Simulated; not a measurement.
The system is PbO2 (model structure).

The cell holds 3 atoms: 1 Pb and 2 O. Cell: a = 3.413 Å, b = 3.413 Å, c = 17.120 Å, α = 90.0°, β = 90.0°, γ = 60.0°. All Sn replaced by Pb in a single layer of SnO2. Vacuum lies along c.

```xyz
3
Lattice="3.4133 0.0000 0.0000 1.7066 2.9560 0.0000 0.0000 0.0000 17.1200" Properties=species:S:1:pos:R:3
Pb    1.7066    0.9853    8.5600
O     0.0000    0.0000    7.4981
O     3.4133    1.9706    9.6219
```

Method: DFT, PBE, plane waves, norm-conserving files, scalar-relativistic, independent-particle optical response without local fields. Settings: response mesh 21×21×1, line width 0.1 eV, cutoff 1240 eV, fixed occupations, geometry relaxed. Values taken over the cell's volume include its vacuum. Excitons and phonon-assisted transitions are missing, and so are local fields; PBE gaps are as a rule too small, which pulls the onset down and the polarisability up, while the missing spin-orbit coupling works the other way with such heavy atoms.

Question: Predict the absorbance of the free sheet against photon energy.

Light drives vertical transitions, so the absorption sets in only above the least direct gap, 1.62 eV, apart from the broadening. Distinct peaks of the absorbance of the free sheet, E ∥ x or y stand at 5.75, 6.85, 11.35 and 13.40 eV; the one at 6.85 eV is strongest. It passes 3 % of its top at 2.2 eV.

The absorbance of the free sheet, E ∥ x or y has structure finer than the step of the table below, so its rows give means over 0.5 eV, whole bins alone (the curve runs from 0 to 15 eV). Peaks (eV: height): 5.75: 13.4, 6.85: 19.7, 11.35: 9.21, 13.40: 6.21.

The absorbance of the free sheet, E ∥ x or y by photon energy; means over each step:

| photon energy (eV) | absorbance of the free sheet, E ∥ x or y (%) |
| --- | --- |
| 1.0 | 0 |
| 1.5 | 0.0363 |
| 2.0 | 0.398 |
| 2.5 | 2.93 |
| 3.0 | 4.16 |
| 3.5 | 3.88 |
| 4.0 | 3.67 |
| 4.5 | 4.16 |
| 5.0 | 4.47 |
| 5.5 | 8.50 |
| 6.0 | 10.3 |
| 6.5 | 11.1 |
| 7.0 | 13.9 |
| 7.5 | 5.04 |
| 8.0 | 3.19 |
| 8.5 | 3.26 |
| 9.0 | 2.95 |
| 9.5 | 2.68 |
| 10.0 | 4.21 |
| 10.5 | 4.97 |
| 11.0 | 6.53 |
| 11.5 | 7.74 |
| 12.0 | 5.04 |
| 12.5 | 4.26 |
| 13.0 | 4.74 |
| 13.5 | 5.62 |
| 14.0 | 5.50 |
| 14.5 | 5.32 |

The run (SCF and optical response, PBE, PbO2, 3 atoms, k-mesh 8×8×1, cutoff 1240 eV, dense mesh 21×21×1) took 50 s on 4 threads of Intel Xeon Platinum 8375C at 2.90GHz (Ice Lake), shared host.

[Logs are printed without paths, hosts, clocks, repeated set-up lines and the standing remarks that a program may print on its own settings, such as how far it seeks lower states.]

[Hosts, paths, dates, database ids (printed as entryN), source tags and the programs' standing remarks are cut or masked in the printed files.]
